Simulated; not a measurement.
# TaN (P-6m2): phonon inputs changed

Aim: a phonon run on TaN (P-6m2) at the usual settings, then tests of other inputs against it.

Method: DFT r2SCAN, scalar-relativistic, plane waves, PAW.

Most raw output is cut from this account.

## (1) The starting structure

Symmetry: P-6m2, No. 187, hexagonal system. The conventional cell has a = 2.936 Å, b = 2.936 Å, c = 2.885 Å, α = 90.00°, β = 90.00°, γ = 120.00°. Nearest to Ta lie 6 N at 2.23 Å. Nearest to N lie 6 Ta at 2.23 Å. Farther neighbours and most contacts between anions are not listed.

## (2) Zone-centre response

The cell comes from relaxations at this level that are not shown. The zone centre comes first: it holds the modes that light can see, as far as symmetry allows. No field response is asked, since the mesh shows no gap.

input.yaml reads:

```yaml
crystal:
  lattice:
    - [2.9360779998, 0.0, 0.0]
    - [-1.4680389999, 2.5427181353, 0.0]
    - [0.0, 0.0, 2.8845931663]
  atoms:
    - { symbol: Ta, position: [0.3333333333, 0.6666666667, 0.5] }
    - { symbol: "N", position: [0.0, 0.0, 0.0] }
kpoints:
  mp_grid: { grid: [15, 15, 16] }
hamiltonian:
  xc: r2scan
scf:
  occupations: { method: methfessel_paxton, width: 0.15 }
output:
  eigenvalues: true
phonons:
  method: dfpt
```

The run is started by

```
dft run input.yaml --threads 4 --pin off --max-ram 7168MiB --backend cpu --events-out ev --progress --plain --runs-dir out
```

It took 1.8 min on 4 threads of Arm Neoverse V2, shared host; peak memory 1.4 GiB; 7 min of CPU time.

Numbers from this step:

* volume per atom: 10.77 Å³
* gap on the k-mesh: 0 eV
* sum-rule residual before enforcement: 6.12e-4 eV/Å²
* point group: -6m2
* highest optical mode at the zone centre (no LO-TO term): 548.4 cm⁻¹
* lowest optical zone-centre mode: 530.4 cm⁻¹

Patterns of degenerate modes are one choice out of their space. The modes at Γ (shares of kinetic energy by element, %):

```
mode  frequency (cm⁻¹)  symmetry  Ta %  N %
   1               0.0  acoustic    93    7
   2               0.0  acoustic    93    7
   3               0.0  acoustic    93    7
   4             530.4        E'     7   93
   5             530.4        E'     7   93
   6             548.4      A2''     7   93
```

Displacements in mode 4 (530.4 cm⁻¹), the largest set to 1:
```
Ta1  0.00 -0.08  0.00
N2   0.00  1.00  0.00
```

Displacements in mode 6 (548.4 cm⁻¹), the largest set to 1:
```
Ta1  0.00  0.00 -0.08
N2   0.00  0.00  1.00
```

Before it was imposed, the acoustic sum rule was missed by 6.1e-4 eV/Å². Small misses are needed for a sound result but don't prove that mesh and cutoff are converged. The lowest optical mode is real, 530 cm⁻¹.

## (3) Response at finite wavevector

Stability and thermal properties need the whole zone. Linear response on a 2×2×2 q mesh gives force constants as far as a supercell of that size would.

input.yaml, the sections that differ from step 2:

```yaml
kpoints:
  mp_grid: { grid: [16, 16, 16] }
phonons:
  method: dfpt
  qmesh: [2, 2, 2]
  temperatures: { t_max: 1000, t_step: 50 }
  qpath:
    path:
      - [[0.0, 0.0, 0.0], [0.5, 0.0, 0.0], [0.33333333, 0.33333333, 0.0], [0.0, 0.0, 0.0], [0.0, 0.0, 0.5], [0.5, 0.0, 0.5], [0.33333333, 0.33333333, 0.5], [0.0, 0.0, 0.5]]
      - [[0.5, 0.0, 0.5], [0.5, 0.0, 0.0]]
      - [[0.33333333, 0.33333333, 0.5], [0.33333333, 0.33333333, 0.0]]
    npoints: 10
# crystal, hamiltonian, scf, output: as in step 2
```

Elapsed: 6.3 min, on 4 threads; peak memory 1.6 GiB; 25 min of CPU time.

Numbers from this step:

| Quantity | Value |
| --- | --- |
| sum-rule residual before enforcement | 6.11e-4 eV/Å² |
| lowest frequency on the path | 0 cm⁻¹ |
| highest frequency on the path or at a solved wavevector | 635.3 cm⁻¹ |
| mean frequency | 382.8 cm⁻¹ |
| highest optical mode at the zone centre (no LO-TO term) | 547.8 cm⁻¹ |
| lowest optical zone-centre mode | 530.5 cm⁻¹ |
| lowest mode on the q mesh (acoustic modes at Γ apart) | 150.6 cm⁻¹ |
| edges of the widest gap between branches, on path and mesh | 288.7, 488.3 cm⁻¹ |

Frequencies (cm⁻¹) solved at each irreducible wavevector; negative means imaginary. Frequencies by wavevector, by row:

| q in reciprocal lattice units | star | mode 1 | mode 2 | mode 3 | mode 4 | mode 5 | mode 6 |
| --- | --- | --- | --- | --- | --- | --- | --- |
| 0 0 0 | 1 | 0 | 0 | 0 | 530.5 | 530.5 | 547.8 |
| 0 0 -0.5 | 1 | 150.6 | 150.6 | 288.7 | 488.3 | 488.3 | 635.3 |
| 0 -0.5 0 | 3 | 178.8 | 179.1 | 270.3 | 529.5 | 558.6 | 599.5 |
| 0 -0.5 -0.5 | 3 | 198 | 237 | 245.3 | 558.1 | 592 | 605.1 |

Symmetry leaves 4 wavevectors to solve. The lowest mode among them, the acoustic zeros apart, lies at q = (0, 0, -0.5) and is real, 151 cm⁻¹.

## (4) Test: a typed displacement of 0.3 Å

The change under test: a typed displacement of 0.3 Å. A short step drowns in force noise and a long one picks up anharmonic terms. Against the base run the input also has finite displacements, to which this key belongs, in place of linear response, in the unit cell, a 15×15×16 k mesh and a cap on SCF iterations.

input.yaml, the sections that differ from step 3:

```yaml
kpoints:
  mp_grid: { grid: [15, 15, 16] }
scf:
  occupations: { method: methfessel_paxton, width: 0.15 }
  max_iter: 70
phonons:
  method: fd
  supercell: [1, 1, 1]
  amplitude: 0.3
# crystal, hamiltonian, output: as in step 3
```

It took 60 s on 4 threads; peak memory 0.84 GiB.

The run was cut off at the time limit after its SCF cycle had converged; no result of it is taken.

The fault put into the input: a displacement far too long.

## (5) Test: shifted k mesh

The change under test: shifted k mesh. A shifted mesh samples other points and can lower the symmetry.

input.yaml, the sections that differ from step 4:

```yaml
kpoints:
  mp_grid: { grid: [16, 16, 16], shift: [0.5, 0.5, 0.5] }
scf:
  occupations: { method: methfessel_paxton, width: 0.15 }
phonons:
  method: dfpt
  qmesh: [2, 2, 2]
  temperatures: { t_max: 1000, t_step: 50 }
  qpath:
    path:
      - [[0.0, 0.0, 0.0], [0.5, 0.0, 0.0], [0.33333333, 0.33333333, 0.0], [0.0, 0.0, 0.0], [0.0, 0.0, 0.5], [0.5, 0.0, 0.5], [0.33333333, 0.33333333, 0.5], [0.0, 0.0, 0.5]]
      - [[0.5, 0.0, 0.5], [0.5, 0.0, 0.0]]
      - [[0.33333333, 0.33333333, 0.5], [0.33333333, 0.33333333, 0.0]]
    npoints: 10
# crystal, hamiltonian, output: as in step 4
```

It took 3 min on 4 threads; peak memory 2.3 GiB.

The run was cut off at the time limit after its SCF cycle had converged; no result of it is taken.

## (6) Test: a typed displacement of 0.0005 Å

The change under test: a typed displacement of 0.0005 Å. A short step drowns in force noise and a long one picks up anharmonic terms. Against the base run the input also has finite displacements, to which this key belongs, in place of linear response, in a 2×2×2 supercell.

input.yaml, as its differences from that of step 5:

```diff
@@ -9,3 +9,3 @@
 kpoints:
-  mp_grid: { grid: [16, 16, 16], shift: [0.5, 0.5, 0.5] }
+  mp_grid: { grid: [16, 16, 16] }
 hamiltonian:
@@ -17,4 +17,4 @@
 phonons:
-  method: dfpt
-  qmesh: [2, 2, 2]
+  method: fd
+  supercell: [2, 2, 2]
   temperatures: { t_max: 1000, t_step: 50 }
@@ -26 +26,2 @@
     npoints: 10
+  amplitude: 0.0005
```

The job ended after 3.7 min (4 threads; peak memory 2.9 GiB).

The run was cut off at the time limit after its SCF cycle had converged; no result of it is taken.

## (7) Test: listed wavevectors

The change under test: listed wavevectors. Wavevectors can be solved one by one, with no interpolation. Against the base run the input also has a 15×15×16 k mesh.

input.yaml, the sections that differ from step 6:

```yaml
kpoints:
  mp_grid: { grid: [15, 15, 16] }
phonons:
  method: dfpt
  qpoints: [[0.5, 0, 0], [0.5, 0.5, 0], [0.25, 0, 0]]
# crystal, hamiltonian, scf, output: as in step 6
```

Run time: 18 s. Hardware: 4 threads; peak memory 1.3 GiB.

The run ended with an error after its SCF cycle had converged; no result of it is taken.

The program's message: “the 15x15x16 k mesh cannot serve 3 of the 3 requested q, among them q = (0.5, 0, 0) of phonons.qpoints (the mesh's divisions times q: (7.5, 0, 0)), which it misses, and this state has partly filled ba …”

## (8) Results

- highest optical mode at the zone centre (no LO-TO term), base: 548 cm⁻¹
- lowest optical zone-centre mode, base: 531 cm⁻¹

In words: With a typed displacement of 0.3 Å the run was stopped at its time limit after 60 s, which says nothing on the setting. With shifted k mesh the run was stopped at its time limit after 177 s, which says nothing on the setting. With a typed displacement of 0.0005 Å the run was stopped at its time limit after 224 s, which says nothing on the setting. With listed wavevectors the run ended with an error. The q mesh stands for a supercell only 5.8 Å across, so branches between the solved wavevectors are rough. With no gap, or one that is small against the smearing, the frequencies hang on the k mesh and the smearing, most of all near Kohn anomalies. Spin-orbit coupling is left out, which can matter for the heavy elements here. A phonon run warned that its eigensolver left some bands unconverged in a pass. These are harmonic frequencies at zero temperature: anharmonic shifts, linewidths and thermal expansion are left out.

[Logs are printed without paths, hosts, clocks, repeated set-up lines and the standing remarks that a program may print on its own settings, such as how far it seeks lower states.]

[Hosts, paths, dates, database ids (printed as entryN), source tags and the programs' standing remarks are cut or masked in the printed files.]
